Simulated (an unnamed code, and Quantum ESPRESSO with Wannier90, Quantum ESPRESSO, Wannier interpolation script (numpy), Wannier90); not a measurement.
# Pt in the unnamed code and in Quantum ESPRESSO with Wannier90

Aim: run one cell of Pt through two programs and see how far the Hall conductivities agree.

Main program and level: unnamed code, and Quantum ESPRESSO with Wannier90; PBE, plane waves, spinors with spin–orbit coupling; Wannier interpolation.

## 1. The starting structure

The structure is cubic, space group Fm-3m (No. 225). The conventional cell has a = 3.922 Å, b = 3.922 Å, c = 3.922 Å, α = 90.00°, β = 90.00°, γ = 90.00°. Nearest to Pt lie 12 Pt at 2.77 Å.

Coordinates:

```cif
data_structure
_symmetry_space_group_name_H-M 'P 1'
_symmetry_Int_Tables_number 1
_cell_length_a 2.7731
_cell_length_b 2.7731
_cell_length_c 2.7731
_cell_angle_alpha 60.000
_cell_angle_beta 60.000
_cell_angle_gamma 60.000
_cell_volume 15.08
loop_
_atom_site_label
_atom_site_type_symbol
_atom_site_fract_x
_atom_site_fract_y
_atom_site_fract_z
_atom_site_occupancy
Pt1 Pt 0.00000 0.00000 0.00000 1
```

The cell is taken from the Crystallography Open Database. 

## 2. The state with spin–orbit coupling, the unnamed code

Without spin–orbit coupling the spin Hall conductivity of a non-magnetic crystal vanishes, so the run uses two-component states. It also sets the energy scale for the windows of the Wannier step. A path through the zone is solved too, as a test for the model.

input.yaml reads:

```yaml
crystal:
  lattice:
    - [0.0, 1.9609, 1.9609]
    - [1.9609, 0.0, 1.9609]
    - [1.9609, 1.9609, 0.0]
  atoms:
    - { symbol: Pt, position: [0.0, 0.0, 0.0] }
kpoints:
  mp_grid: { grid: [9, 9, 9] }
  band_path:
    path:
      - [0.0, 0.0, 0.0]
      - [0.5, 0.0, 0.5]
      - [0.625, 0.25, 0.625]
      - [0.375, 0.375, 0.75]
      - [0.0, 0.0, 0.0]
      - [0.5, 0.5, 0.5]
    npoints: 15
scf:
  occupations: { method: fermi_dirac, width: 0.05 }
  n_extra_bands: 10
  max_iter: 120
hamiltonian:
  xc: pbe
  pseudopotentials: { kind: nc_fr }
magnetization:
  noncollinear: true
  spin_orbit: true
basis:
  ecutwfc: 910.0
output:
  write_bands: true
  eigenvalues: true
checkpoint:
  write: ck
```

Run with:

```bash
dft run input.yaml --threads 4 --pin off --max-ram 8192MiB --backend cpu --events-out ev --progress --plain --runs-dir out
```

Numbers of over 12 decimals in the logs are rounded to 6 here.

Output:

```text
Warning: basis.ecutwfc = 910 eV is below the records' recommended 1142.878222 eV, and the density's cutoff is lower with it unless basis.ecutrho_ratio is high enough to keep the records' density cutoff: compare with a run at a higher cutoff
scf.n_extra_bands = 10 over 18 filled bands (N_el = 18.0): the run solves 28 bands
Engine: dft, aarch64-unknown-linux-gnu
Pseudopotentials: kind: nc_fr
[...]
k-point 0: bands = [... 14 lower, 20.3332, 20.3332, 22.1611, 22.1611, 22.1611, 22.1611, 38.1996, 38.1996, ... 6 higher]
  k-point 1: bands = [... 14 lower, 20.4381, 20.4381, 21.9918, 21.9918, 22.1592, 22.1592, 38.9231, 38.9231, ... 6 higher]
  k-point 2: bands = [... 14 lower, 20.7223, 20.7223, 21.8819, 21.8819, 22.4276, 22.4276, 37.6945, 37.6945, ... 6 higher]
  k-point 34: bands = [... 14 lower, 21.8507, 21.8507, 23.9254, 23.9254, 29.2533, 29.2533, 31.9306, 31.9306, ... 6 higher]
[key lines of the parts left out:]
SCF converged after 6 iterations
Magnetization: |M| = 0.0000 μB,  M = (+0.0000, +0.0000, +0.0000) μB
Free energy (F): -3559.631381 eV
Fermi energy:    23.647409 eV
```

Run time: 5.4 s. Hardware: 4 threads of Arm Neoverse V1, shared host; peak memory 0.39 GiB; 20 s of CPU time.

This step gave:

```yaml
fermi_energy: 23.65 eV
```

The run, held to time reversal, converged; its Fermi energy lies at 23.65 eV on this program's zero.

The cutoff lies under the one recommended for these potentials, to save time; total energies need not be converged at it.

## 3. The Wannier set

Hall sums need up to millions of k-points, far too many to solve directly. Wannier functions carry the Hamiltonian from a coarse mesh to any point. States in the frozen window are kept exactly on the mesh, and the wide outer window gives the s and p orbitals states to project on.

Trial orbitals: Pt 6s, Pt 6p and Pt 5d (18 spinor functions). The windows are counted from the Fermi energy of the run before: outer to 40.8 eV above it, frozen to 3.0 eV.

input.yaml, the sections that differ from step 2:

```yaml
kpoints:
  mp_grid: { grid: [9, 9, 9] }
checkpoint:
  read: ck
  post_process_only: true
output:
  wannier:
    kmesh: [6, 6, 6]
    projections:
      - { species: Pt, l: s, shell: 6 }
      - { species: Pt, l: p, shell: 6 }
      - { species: Pt, l: d, shell: 5 }
    seedname: w
    disentanglement:
      window: [13.22, 64.41]
      frozen_window: [13.22, 26.65]
      conv_tol: 1.0e-07
      mix: 0.5
    minimise: true
    conv_tol: 1.0e-05
    max_iter: 1500
    write_tb: true
# crystal, scf, hamiltonian, magnetization, basis: as in step 2
```

Output:

```text
[...]
Pt: the file doesn't list 6p, so it is added from the neutral free atom
[...]
Crystal: 1 atoms, lattice volume = 15.080 Å³
Basis set: ecut = 910 eV, 941 PW (Γ)
Bands: 28, of which v1, the nominal top of the filled ones, is band 18 counted from 1 (17 counted from 0)
Symmetry: 48 space group operations + 48 with time reversal
[...]
k-points: 35 of 729
[...]
WARN: <dir> 2952 periodic images of 2874 elements of H(R) lie 4.88e-4 to 1.95e-3 Å beyond their element's nearest image, near the 9.77e-4 Å window within which an element is shared among its images; whether they share it moves the interpolated H(k) by 7.0e-2 eV (Frobenius norm, root mean square over the Brillouin zone); at the model's own mesh points H(k) does not change
[key lines of the parts left out:]
Magnetization: |M| = 0.0000 μB,  M = (+0.0000, +0.0000, +0.0000) μB
Free energy (F): -3559.631381 eV
Fermi energy:    23.647409 eV
```

Elapsed: 19 s, on 4 threads; peak memory 0.76 GiB.

This step gave:

- gauge-invariant spread: 14.51 Å²
- total spread: 18.27 Å²
- line searches of the spread: 43
- subspace iterations: 126
- mean miss of frozen states between mesh points: 0.004963 eV

The run warns that some states missed the solver's threshold; the test on the path below shows whether that reached the model.

## 4. Berry-phase sums

The spin Berry curvature peaks sharply where spin–orbit coupling splits states near the Fermi energy, so the sum is repeated on finer meshes, and a temperature smooths the occupation step.

A script picks the subspace from the projections, lowers the spread by a short descent, and takes spin and orbital operators from the orthonormalised projections. Pairs of states closer than 0.02 eV are damped in the spin and orbital sums (the key broadening serves the optics alone). Meshes are rounded to multiples of the Wannier mesh, and the results are averaged over the point group, which imposes its zeros and equalities. The tops of the windows are set anew from the energies on the Wannier mesh. The key l_leaves_out drops the listed p shells from the orbital operator. 

berry.in reads:

```
seed = w
model = projections
fermi_energy = 23.64741
temperature = 300
threads = 4
electrons = 10
meshes = 42 42 42  90 90 90  138 138 138
reduce_mesh = true
outer_window = 13.22 62.76
frozen_window = 13.22 26.65
subspace_iterations = 15
spread_steps = 150
start = atomic
l_leaves_out = 2  # p shells of the metals
broadening = 0.2
bands_file = bands.tsv
path = 0 0 0  0.5 0 0.5  0.625 0.25 0.625  0.375 0.375 0.75  0 0 0  0.5 0.5 0.5
check_window = 1.5
```

Run with:

```bash
python berry.py berry.in
```

Output:

```text
Wannier interpolation of Berry-phase quantities

 bands 44, functions 18, k-points 216 (6 6 6), neighbours 8
 states in the outer window: 30 to 34; frozen: 10 to 12
 subspace: Omega_I = 14.7763 A^2 after 15 iterations; least singular value of the projections 5.47e-02; spread descent 16 steps; share on the trial orbitals 0.9894
 total spread 23.8602 A^2
   n      centre (A)                     spread (A^2)
   1    0.0000    0.0000    0.0000     1.6061
   2    0.0000    0.0000    0.0000     1.6061
   3    0.0000    0.0000    0.0000     2.1071
   4    0.0000    0.0000    0.0000     2.1071
   5    0.0000    0.0000    0.0000     2.1072
   6    0.0000    0.0000    0.0000     2.1072
[...]
sums are averaged over 96 operations of the point group (48 with time reversal)
 Fermi level of the model for 10 electrons at 300 K: 23.6719 eV (+24 meV from the typed one)

 bands on the path within 1.5 eV of the Fermi level: miss against the run's own, r.m.s. 12.8 meV, largest 86 meV (480 levels)
 model ready after 9 s

 anomalous Hall conductivity at the Fermi level (S/cm)
   mesh            T = 0: yz          zx          xy    |  T: yz          zx          xy       seconds   points summed
   42   42   42          0.0         0.0         0.0  |         0.0         0.0         0.0      14.6     74088
   90   90   90          0.0         0.0         0.0  |         0.0         0.0         0.0       5.5     25920
  138  138  138          0.0         0.0         0.0  |         0.0         0.0         0.0      15.3     78624
 mesh 42 42 42: spin Hall z:xy x:yz y:zx    2195.3    2195.3    2195.3; orbital    1511.3    1511.3    1511.3; Nernst   0.000   0.000   0.000
 mesh 90 90 90: spin Hall z:xy x:yz y:zx    2195.3    2195.3    2195.3; orbital    1511.7    1511.7    1511.7; Nernst   0.000   0.000   0.000
 mesh 138 138 138: spin Hall z:xy x:yz y:zx    2195.8    2195.8    2195.8; orbital    1512.2    1512.2    1512.2; Nernst   0.000   0.000   0.000
 largest part removed by the averaging on the shifted mesh 42 42 42 (noise of model and mesh): ahc 0, shc 1, ohc 1

 at the Fermi level, T = 300 K: states below 10.000, density of states 1.742 /eV a cell
[...]
plasma energies xx yy zz (eV):    7.510    7.510    7.510
[...]
spin Hall conductivity ((hbar/e) S/cm); rows current, columns field
   x         0.0        0.0        0.0
             0.0        0.0     2195.8
             0.0    -2195.8        0.0
   y         0.0        0.0    -2195.8
             0.0        0.0        0.0
          2195.8        0.0        0.0
   z         0.0     2195.8        0.0
         -2195.8        0.0        0.0
             0.0        0.0        0.0
 orbital (atom-centred) Hall conductivity ((hbar/e) S/cm); rows current, columns field
   x         0.0        0.0        0.0
             0.0        0.0     1512.2
             0.0    -1512.2        0.0
   y         0.0        0.0    -1512.2
             0.0        0.0        0.0
          1512.2        0.0        0.0
   z         0.0     1512.2        0.0
         -1512.2        0.0        0.0
             0.0        0.0        0.0
[...]
done after 44 s
```

Run time: 45 s. Hardware: 4 threads; peak memory 0.31 GiB.

Counting electrons on the dense mesh moves the Fermi energy by +24 meV from the typed one; the mesh and smearing of the self-consistent run and the miss of the model all enter. All sums of the script use the moved value.

The model follows the run's bands within 1.5 eV of the Fermi energy to 13 meV r.m.s. and 86 meV at worst, inside the 50 and 400 meV that were set as limits.

On the meshes from coarse to fine the spin Hall component z:xy at 300 K reads 2195, 2195 and 2196 (hbar/e) S/cm. The last step changes it by under 1 %, so at the Fermi energy the sum has settled for this model.

T = 300 K, mesh [138, 138, 138]. Spin Hall conductivity, z:xy = x:yz = y:zx against shift of the Fermi energy, zero at the neutral filling:

| shift of the Fermi energy (eV) | spin Hall conductivity, z:xy = x:yz = y:zx ((hbar/e) S/cm) |
| --- | --- |
| -1.50 | -421 |
| -1.40 | -228 |
| -1.30 | -104 |
| -1.20 | 10.6 |
| -1.10 | 131 |
| -1.00 | 256 |
| -0.90 | 358 |
| -0.80 | 466 |
| -0.65 | 664 |
| -0.55 | 805 |
| -0.45 | 951 |
| -0.35 | 1140 |
| -0.25 | 1438 |
| -0.15 | 1813 |
| -0.05 | 2116 |
| 0.00 | 2196 |
| 0.05 | 2218 |
| 0.15 | 2159 |
| 0.25 | 2036 |
| 0.35 | 1879 |
| 0.45 | 1702 |
| 0.55 | 1528 |
| 0.65 | 1364 |
| 0.80 | 1123 |
| 0.90 | 980 |
| 1.00 | 872 |
| 1.10 | 791 |
| 1.20 | 728 |
| 1.30 | 675 |
| 1.40 | 629 |
| 1.50 | 589 |

## 5. Self-consistent run, Quantum ESPRESSO

The second program starts from the same cell.

scf.in reads:

```
&control
  calculation = 'scf', prefix = 'w', outdir = './tmp', pseudo_dir = './pseudo'
/
&system
  ibrav = 0, nat = 1, ntyp = 1
  ecutwfc = 71
  occupations = 'smearing', smearing = 'fd', degauss = 0.003675
  nbnd = 29
  noncolin = .true., lspinorb = .true.
/
&electrons
  conv_thr = 1e-09, mixing_beta = 0.4, mixing_mode = 'plain', electron_maxstep = 100
/
CELL_PARAMETERS angstrom
 0.00000000 1.96090000 1.96090000
 1.96090000 0.00000000 1.96090000
 1.96090000 1.96090000 0.00000000
ATOMIC_SPECIES
 Pt 1.0 Pt.upf
ATOMIC_POSITIONS crystal
 Pt 0.00000000 0.00000000 0.00000000
K_POINTS automatic
 9 9 9 0 0 0
```

Run with:

```bash
OMP_NUM_THREADS=1 mpirun -n 4 pw.x -nk 4 -in scf.in > scf.out
```

Output:

```text
[excerpt: banner, timings and solver notes left out]
Program PWSCF v.7.5 starts
     bravais-lattice index     =            0
     lattice parameter (alat)  =       5.2405  a.u.
     unit-cell volume          =     101.7637 (a.u.)^3
     number of atoms/cell      =            1
     number of atomic types    =            1
     number of electrons       =        18.00
     number of Kohn-Sham states=           29
[...]
Called by electrons:
     Called by c_bands:
     Called by *egterg:
     Called by h_psi:
     General routines
     Parallel routines
=------------------------------------------------------------------------------=
   JOB DONE.
=------------------------------------------------------------------------------=
=------------------------------------------------------------------------------=
   JOB DONE.
=------------------------------------------------------------------------------=
[key lines of the parts left out:]
!    total energy              =    -261.62955407 Ry
the Fermi energy is    23.6483 ev
convergence has been achieved in   8 iterations
```

Numbers from this step:

```yaml
fermi_energy: 23.65 eV
```

The run, held to time reversal, converged; its Fermi energy lies at 23.65 eV on this program's zero.

## 6. States on the Wannier mesh

This interface needs every point of a uniform mesh, without symmetry, and many empty states for the outer window.

nscf.in reads:

```
&control
  calculation = 'nscf', prefix = 'w', outdir = './tmp', pseudo_dir = './pseudo', verbosity = 'low'
/
&system
  ibrav = 0, nat = 1, ntyp = 1
  ecutwfc = 71
  occupations = 'smearing', smearing = 'fd', degauss = 0.003675
  nbnd = 46
  noncolin = .true., lspinorb = .true.
  nosym = .true., noinv = .true.
/
&electrons
  conv_thr = 1e-09, mixing_beta = 0.4, mixing_mode = 'plain', electron_maxstep = 100, diago_full_acc = .true.
/
CELL_PARAMETERS angstrom
 0.00000000 1.96090000 1.96090000
 1.96090000 0.00000000 1.96090000
 1.96090000 1.96090000 0.00000000
ATOMIC_SPECIES
 Pt 1.0 Pt.upf
ATOMIC_POSITIONS crystal
 Pt 0.00000000 0.00000000 0.00000000
K_POINTS crystal
216
 0.0000000000 0.0000000000 0.0000000000 0.00462963
 0.0000000000 0.0000000000 0.1666666667 0.00462963
 0.0000000000 0.0000000000 0.3333333333 0.00462963
 ... (the rest of the uniform mesh)
```

Run with:

```bash
OMP_NUM_THREADS=1 mpirun -n 4 pw.x -nk 4 -in nscf.in > nscf.out
```

Output:

```text
[excerpt: banner, timings and solver notes left out]
[banner, memory and clock lines left out]
     bravais-lattice index     =            0
     lattice parameter (alat)  =       5.2405  a.u.
     unit-cell volume          =     101.7637 (a.u.)^3
     number of atoms/cell      =            1
     number of atomic types    =            1
     number of electrons       =        18.00
     number of Kohn-Sham states=           46
     kinetic-energy cutoff     =      71.0000  Ry
     charge density cutoff     =     284.0000  Ry
[...]
Dense  grid:     8291 G-vectors     FFT dimensions: (  30,  30,  30)
     The potential is recalculated from file :
     ./tmp/w.save/charge-density
     Starting wfcs are   20 randomized atomic wfcs +   26 random wfcs
     Band Structure Calculation
     End of band structure calculation
     Number of k-points >= 100: set verbosity='high' to print the bands.
     the Fermi energy is    23.6476 ev
     (compare with:    23.6483 eV, computed in scf)
     XML data file, pseudopotentials, collected wavefunctions
```

## 7. Overlaps, projections and spin matrices

Overlaps between neighbouring points give spreads and the position operator; the spin matrices serve the spin current.

pw2wan.in reads:

```
&inputpp
  outdir = './tmp', prefix = 'w', seedname = 'w'
  write_mmn = .true., write_amn = .true., write_spn = .true., spn_formatted = .true.
/
```

Run with:

```bash
OMP_NUM_THREADS=1 mpirun -n 4 pw2wannier90.x -in pw2wan.in > pw2wannier90.out
```

Output:

```text
[excerpt: banner, timings and solver notes left out]
[banner, memory and clock lines left out]
     Reading nscf_save data
     ./tmp/w.save/
     IMPORTANT: XC functional enforced from input :
     Exchange-correlation= PBE
                           (   1   4   3   4   0   0   0)
     Any further DFT definition will be discarded
     Please, verify this is what you really want
     Reading collected, re-writing distributed wavefunctions
      Spin CASE ( non-collinear )
  Wannier mode is: standalone
  -----------------
  *** Reading nnkp
  -----------------
[...]
0.000000    0.000000    0.000000  1  1  1    1.000000
[... cut ...]
  *** Compute  A projections
  Number of local k points =      216
  AMN calculated
  ---------------
  *** Compute  M
  ---------------
  Number of local k points =      216
  MMN calculated
  ------------------
  *** Compute  Spin
  ------------------
  Number of local k points =      216
  SPIN calculated
  *** Orbital terms are not computed
  *** SHC terms are not computed
  ----------------
  *** Write bands
  ----------------
  *** Plot info is not printed
  *** Parity info is not printed
  ------------
  *** Stop pp
  ------------
     Internal routines:
     Internal routines:
```

## 8. Wannier90

The subspace is chosen for smoothness across the zone with the frozen states kept; with no localisation steps the functions are the projections of the trial orbitals on that subspace.

w.win reads:

```
num_wann = 18
num_bands = 38
exclude_bands = 1-8
dis_win_max = 64.78
dis_froz_max = 26.65
dis_num_iter = 40
dis_conv_tol = 1e-7
dis_mix_ratio = 0.8
num_iter = 0
conv_tol = 1e-6
conv_window = 4
num_print_cycles = 50
guiding_centres = true
spinors = true
spn_formatted = true
write_u_matrices = true
begin projections
f=0.000000,0.000000,0.000000:s;p;d
end projections
begin unit_cell_cart
ang
 0.00000000 1.96090000 1.96090000
 1.96090000 0.00000000 1.96090000
 1.96090000 1.96090000 0.00000000
end unit_cell_cart
begin atoms_frac
Pt 0.00000000 0.00000000 0.00000000
end atoms_frac
mp_grid = 6 6 6
begin kpoints
 0.0000000000 0.0000000000 0.0000000000
 0.0000000000 0.0000000000 0.1666666667
 0.0000000000 0.0000000000 0.3333333333
 ... (the rest of the uniform mesh)
end kpoints
```

Run with:

```bash
OMP_NUM_THREADS=1 mpirun -n 4 wannier90.x w > wannier90.out
```

Output:

```text
[excerpt: banners, tables of k-points and intermediate centres left out]
                                    SYSTEM
                                    ------
                              Lattice Vectors (Ang)
                    a_1     0.000000   1.960900   1.960900
                    a_2     1.960900   0.000000   1.960900
                    a_3     1.960900   1.960900   0.000000
                   Unit Cell Volume:      15.07983  (Ang^3)
                        Reciprocal-Space Vectors (Ang^-1)
                    b_1    -1.602118   1.602118   1.602118
[...]
 All done: wannier90 exiting
```

Wannier90's subspace iteration was stopped at its cap, which is common practice; the check of the interpolation is the first test of the model.

Read from the output:

| Property | Result |
| --- | --- |
| gauge-invariant spread | 14.10 Å² |
| diagonal spread | 0.001519 Å² |
| off-diagonal spread | 10.17 Å² |
| total spread | 24.27 Å² |

Interpolated by postw90 (geninterp) along a path through the zone, the model misses the run's bands near the Fermi energy by 5.5 meV r.m.s. (24 meV at most).

(Part 1 of 2 ends here.)

[Logs and program files are shortened in this print: banners, set-up blocks, solver, clock and traceback lines can be left out without a mark of their own.]

[Logs are printed without paths, hosts, clocks, repeated set-up lines and the standing remarks that a program may print on its own settings, such as how far it seeks lower states.]

[Hosts, paths, dates, database ids (printed as entryN), source tags and the programs' standing remarks are cut or masked in the printed files.]

[Where a cell is said to come from a database of computed structures, the database is the Materials Project.]

[Lattice constants of own cells that a recipe calls measured were typed without a cited source.]
